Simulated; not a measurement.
**Moving the knobs of a GW run on Ge2Sb2Te5 (P-3m1)**

Aim: change settings of a G0W0 run on Ge2Sb2Te5 (P-3m1) and see what moves.

Main program and level: unnamed code; G0W0 on PBE, plane waves, PAW; PAW set soft_1.

Most raw output is cut from this account.

## Step 1: Starting point

Symmetry: P-3m1, No. 164, trigonal system. Conventional cell: a = 4.294 Å, b = 4.294 Å, c = 17.101 Å, α = 90.00°, β = 90.00°, γ = 120.00°. Ge has 6 Te at 3.00 to 3.04 Å nearest. Nearest to Sb lie 6 Te at 3.01 to 3.20 Å. Te has 6 Ge at 3.04 Å nearest. Te has 3 Ge at 3.00 Å and 3 Sb at 3.20 Å nearest. Te has 3 Sb at 3.01 Å nearest. Farther neighbours and most contacts between anions are not listed.

The cell and positions are those that the Materials Project relaxed with its own functionals (PBE, PBE+U or r2SCAN), kept fixed. Spin-orbit coupling is left out unless a step names it.

## Step 2: The base run: 6×6×1 mesh, 620 empty bands, screening to 100 eV, PAW set soft_1 files

G0W0 replaces the xc potential by the self-energy, built once from these orbitals. Only a window of levels is corrected, while the sums run over the empty bands that the input names. This step takes PAW set soft_1 files.

input.yaml reads:

```yaml
crystal:
  lattice:
    - [4.2940644248, 0.0, 0.0]
    - [-2.1470322124, 3.7187688774, 0.0]
    - [0.0, 0.0, 17.101346]
  atoms:
    - { symbol: Ge, position: [0.33333333, 0.66666667, 0.897105] }
    - { symbol: Ge, position: [0.66666667, 0.33333333, 0.102895] }
    - { symbol: Sb, position: [0.0, 0.0, 0.679932] }
    - { symbol: Sb, position: [0.0, 0.0, 0.320068] }
    - { symbol: Te, position: [0.0, 0.0, 0.0] }
    - { symbol: Te, position: [0.66666667, 0.33333333, 0.798458] }
    - { symbol: Te, position: [0.33333333, 0.66666667, 0.201542] }
    - { symbol: Te, position: [0.33333333, 0.66666667, 0.580108] }
    - { symbol: Te, position: [0.66666667, 0.33333333, 0.419892] }
kpoints:
  mp_grid: { grid: [6, 6, 1] }
hamiltonian:
  xc: pbe
  pseudopotentials: { kind: paw, paw: { folder: soft_1 } }
scf:
  occupations: { method: fixed }
gw:
  n_empty_bands: 620
  ecut_chi: 100
  qp_bands: [v3, c3]
  qp_kpoints: band_edges
  screening: { model: contour_deformation }
```

The run is started by

```
$ dft run input.yaml --threads 2 --pin off --max-ram 92160MiB --backend cuda --events-out ev --progress --plain --runs-dir out --devices 1 --max-vram 13GiB
```

Wall time 40 s (1 × NVIDIA H100 80GB HBM3 (shared by 6 runs) with 2 threads of AMD EPYC 7R13 (Zen 3), shared host); peak memory 2.2 GiB.

This step gave:

* bands summed: 689
* RPA ε∞ on this mesh (eigenvalues): 59.42, 213.9, 213.9
* plane waves in the screening matrix: 639
* q-points in the mesh: 36
* G0W0 gap on the mesh: 0.3333 eV
* k of the valence top: 0, 0, 0
* k of the conduction bottom: 0, 0, 0
* starting gap on the mesh: 0.2744 eV
* Z at the valence top: 0.7418
* Z at the conduction bottom: 0.7415
* least direct G0W0 gap on the computed points: 0.3333 eV

The gap on the mesh goes from 0.27 eV to 0.33 eV, a correction of +0.06 eV. Between the two edge states, bare exchange in place of the xc potential would open the gap by 2.92 eV, and correlation takes back 2.86 eV.

## Step 3: Variant: potentials

Other atomic data (norm-conserving) test the pseudisation: the cutoff goes from 420 to 1120 eV, with the same valence electrons.

This step: G0W0 on PBE, plane waves, norm-conserving pseudopotentials.

input.yaml: that of step 2 with these lines changed.

```diff
@@ -19,3 +19,3 @@
   xc: pbe
-  pseudopotentials: { kind: paw, paw: { folder: soft_1 } }
+  pseudopotentials: { kind: nc }
 scf:
```

Run time: 67 s. Hardware: 1 × NVIDIA H100 80GB HBM3 (shared by 6 runs) with 2 threads; peak memory 4 GiB; 88 s of CPU time.

The G0W0 gap on the mesh is 0.320 eV.

Against the base:

```
setting            base          variant
  files  PAW set soft_1  norm-conserving
```

| quantity | variant | base |
| --- | --- | --- |
| starting gap on the mesh | 0.273 | 0.274 |
| G0W0 gap on the mesh | 0.320 | 0.333 |
| least direct G0W0 gap on the computed points | 0.320 | 0.333 |
| Z at the valence top | 0.742 | 0.742 |
| Z at the conduction bottom | 0.741 | 0.741 |

## Step 4: Variant: potentials

This step: G0W0 on PBE, plane waves, PAW.

input.yaml: that of step 3 with these lines changed.

```diff
@@ -19,3 +19,3 @@
   xc: pbe
-  pseudopotentials: { kind: nc }
+  pseudopotentials: { kind: paw, source: dft }
 scf:
```

The job ended after 48 s (1 × NVIDIA H100 80GB HBM3 (shared by 6 runs) with 2 threads; peak memory 3.2 GiB).

The G0W0 gap on the mesh is 0.338 eV.

Against the base:

```csv
setting,base,variant
files,PAW set soft_1,hard PAW
```

| quantity | variant | base |
| --- | --- | --- |
| starting gap on the mesh | 0.275 | 0.274 |
| G0W0 gap on the mesh | 0.338 | 0.333 |
| least direct G0W0 gap on the computed points | 0.338 | 0.333 |
| Z at the valence top | 0.742 | 0.742 |
| Z at the conduction bottom | 0.741 | 0.741 |

## Step 5: Variant: frequency model

A plasmon pole stands in for the full frequency dependence of the screening; this run shows what that costs in accuracy.

This step: G0W0 on PBE, plane waves, PAW; PAW set soft_1.

input.yaml: that of step 4 with these lines changed.

```diff
@@ -19,3 +19,3 @@
   xc: pbe
-  pseudopotentials: { kind: paw, source: dft }
+  pseudopotentials: { kind: paw, paw: { folder: soft_1 } }
 scf:
@@ -27,2 +27,2 @@
   qp_kpoints: band_edges
-  screening: { model: contour_deformation }
+  screening: { model: godby_needs }
```

It took 42 s on 1 × NVIDIA H100 80GB HBM3 (shared by 6 runs) with 2 threads; peak memory 3 GiB.

The G0W0 gap on the mesh is 0.272 eV.

Against the base:

```csv
setting,base,variant
frequency model,contour deformation,plasmon pole
```

```
                                    quantity  variant   base
                    starting gap on the mesh    0.274  0.274
                        G0W0 gap on the mesh    0.272  0.333
least direct G0W0 gap on the computed points    0.272  0.333
                        Z at the valence top    0.783  0.742
                  Z at the conduction bottom    0.783  0.741
```

## Step 6: Results

```
base            : 0.33 eV, 40 s
potentials      : 0.32 eV, 67 s
potentials      : 0.34 eV, 48 s
frequency model : 0.27 eV, 42 s
```

Potentials: the gap moves by −0.01 eV (the plane-wave cutoff goes from 420 to 1120 eV). Potentials: the gap moves by +0.01 eV (the plane-wave cutoff goes from 420 to 820 eV). Frequency model: the gap moves by −0.06 eV. All runs here use a coarse mesh and modest cutoffs; they test settings and are not final values. The 6×6×1 mesh is coarse for this cell (its supercell is 17 Å along the shortest edge). The RPA ε∞ on it, from the PBE start, is 59.42 and 213.95; such meshes misread the long-range screening, most where the gap is narrow. With atoms this heavy and so narrow a gap, spin-orbit coupling can invert the bands. These scalar-relativistic gaps are then model values, not to be set against experiment, and a spin-orbit change taken from DFT can't simply be added. On this mesh the RPA ε∞ passes 90, more than nearly any semiconductor shows; a coarse mesh does this where one point with a narrow direct gap carries much weight. The screening is then too strong, and the G0W0 gap should not be taken as the material's.

[Paths, hosts, dates, memory and timing lines, banners, echoed tables and standing remarks are left out of the program output.]

[Logs are printed without paths, hosts, clocks, repeated set-up lines and the standing remarks that a program may print on its own settings, such as how far it seeks lower states.]

[Runs of the session that timed out or met a known fault of the program may be left out.]

[Cells called generated may have been cut or substituted from an entry of the Crystallography Open Database or the Materials Project.]

[Hosts, paths, dates, database ids (printed as entryN), source tags and the programs' standing remarks are cut or masked in the printed files.]
